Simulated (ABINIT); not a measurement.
Related calculations, starting from WS2 (Tungstenite).

It takes space group P6_3/mmc (No. 194, hexagonal). The conventional cell has a = 3.153 Å, b = 3.153 Å, c = 12.323 Å, α = 90.00°, β = 90.00°, γ = 120.00°. Nearest to W lie 6 S at 2.40 Å. S has 3 W at 2.40 Å nearest. Farther neighbours and most contacts between anions are not listed.

```xyz
6
Lattice="3.1532 0.0000 0.0000 -1.5766 2.7308 0.0000 0.0000 0.0000 12.3230" Properties=species:S:1:pos:R:3 pbc="T T T"
W     0.0000    1.8205    3.0808
W     1.5766    0.9103    9.2423
S     0.0000    1.8205    7.6711
S     1.5766    0.9103    1.5096
S     0.0000    1.8205   10.8134
S     1.5766    0.9103    4.6519
```

The cell and positions come from the Crystallography Open Database and are kept as given unless a step says otherwise. Spin-orbit coupling is left out unless a run names it.

G0W0 on PBE (3×3×1 mesh, Godby-Needs plasmon pole), bands and screening cutoff raised together. Program: ABINIT 10.8.3.

```
                              run  1000 / bands  G0W0 gap (eV)
1000 bands, screening to 375.5 eV             1          1.950
 697 bands, screening to 292.8 eV         1.435          1.957
 479 bands, screening to 225.3 eV         2.088          1.963
 219 bands, screening to 127.6 eV         4.566          1.973
  147 bands, screening to 93.9 eV         6.803          1.977
```

Fit the values against 1000 / bands by a straight line and predict the withheld run, 320 bands, screening to 169 eV (1000 / bands = 3.125). How good is the prediction?

Least squares: the means are x = 3.178 and y = 1.964 eV; Σ(x − x̄)(y − ȳ) = 0.1034 and Σ(x − x̄)² = 24.04, so the slope is 0.004302.

G0W0: 1.950 +0.00430 x eV, with an r.m.s. residual of 0.003 eV. It predicts 1.964 eV; the run gave 1.974 eV, a miss of +0.010 eV, 37 % of the range of the series. The form is too simple for this series: the cheapest rung is not yet where the law holds.

With all rows in place the slope between neighbours lies between -0.0006939 and +0.0161, so the series is no line and its intercept is not to be trusted.

Limits: not at the basis limit; no spin-orbit coupling; coarse k mesh.

Measured cost of this study's runs, whether or not they are used above (ABINIT, PBE, WS2, 6 atoms, cutoff 31 Ha), on shared hosts:

| run | k-mesh | bands | screening cutoff | frequencies | hardware | wall time |
| --- | --- | --- | --- | --- | --- | --- |
| SCF | 6×6×2 | – | – | – | 4 MPI ranks of Arm Neoverse V1 | 39 s |
| states at fixed density | 3×3×1 | 1100 | – | – | 3 MPI ranks of Arm Neoverse V1 | 21 min |
| screening | 3×3×1 | 147 | 3.5 Ha | plasmon pole | 4 MPI ranks of Arm Neoverse V1 | 25 s |
| G0W0 self-energy | 3×3×1 | 147 | 3.5 Ha | plasmon pole | 4 MPI ranks of Arm Neoverse V1 | 7.2 s |
| screening | 3×3×1 | 219 | 4.7 Ha | plasmon pole | 4 MPI ranks of Arm Neoverse V1 | 43 s |
| G0W0 self-energy | 3×3×1 | 219 | 4.7 Ha | plasmon pole | 4 MPI ranks of Arm Neoverse V1 | 13 s |
| screening | 3×3×1 | 320 | 6.2 Ha | plasmon pole | 4 MPI ranks of Arm Neoverse V1 | 74 s |
| G0W0 self-energy | 3×3×1 | 320 | 6.2 Ha | plasmon pole | 4 MPI ranks of Arm Neoverse V1 | 36 s |
| screening | 3×3×1 | 479 | 8.3 Ha | plasmon pole | 4 MPI ranks of Arm Neoverse V1 | 2.5 min |
| G0W0 self-energy | 3×3×1 | 479 | 8.3 Ha | plasmon pole | 4 MPI ranks of Arm Neoverse V1 | 1.8 min |
| screening | 3×3×1 | 697 | 10.8 Ha | plasmon pole | 4 MPI ranks of Arm Neoverse V1 | 6.3 min |
| G0W0 self-energy | 3×3×1 | 697 | 10.8 Ha | plasmon pole | 4 MPI ranks of Arm Neoverse V1 | 5.9 min |
| screening | 3×3×1 | 1000 | 13.8 Ha | plasmon pole | 4 MPI ranks of Arm Neoverse V1 | 14 min |
| G0W0 self-energy | 3×3×1 | 1000 | 13.8 Ha | plasmon pole | 4 MPI ranks of Arm Neoverse V1 | 15 min |

Each time is that of one step. Some steps read the files of earlier runs, which need not all be listed here.

[Paths, hosts, dates, memory and timing lines, banners, echoed tables and standing remarks are left out of the program output.]

[Logs are printed without paths, hosts, clocks, repeated set-up lines and the standing remarks that a program may print on its own settings, such as how far it seeks lower states.]

[Runs of the session that timed out or met a known fault of the program may be left out.]

[Hosts, paths, dates, database ids (printed as entryN), source tags and the programs' standing remarks are cut or masked in the printed files.]

[G0W0 gaps are taken among the corrected bands and points alone; a level outside them can change the order at an edge.]

[Where the unnamed code stands beside ABINIT at settings called matched, ABINIT's density can come from a denser mesh and the files from another edition; pairs whose starting gaps differed by over 0.03 eV were left out, so agreement reads better than it is.]
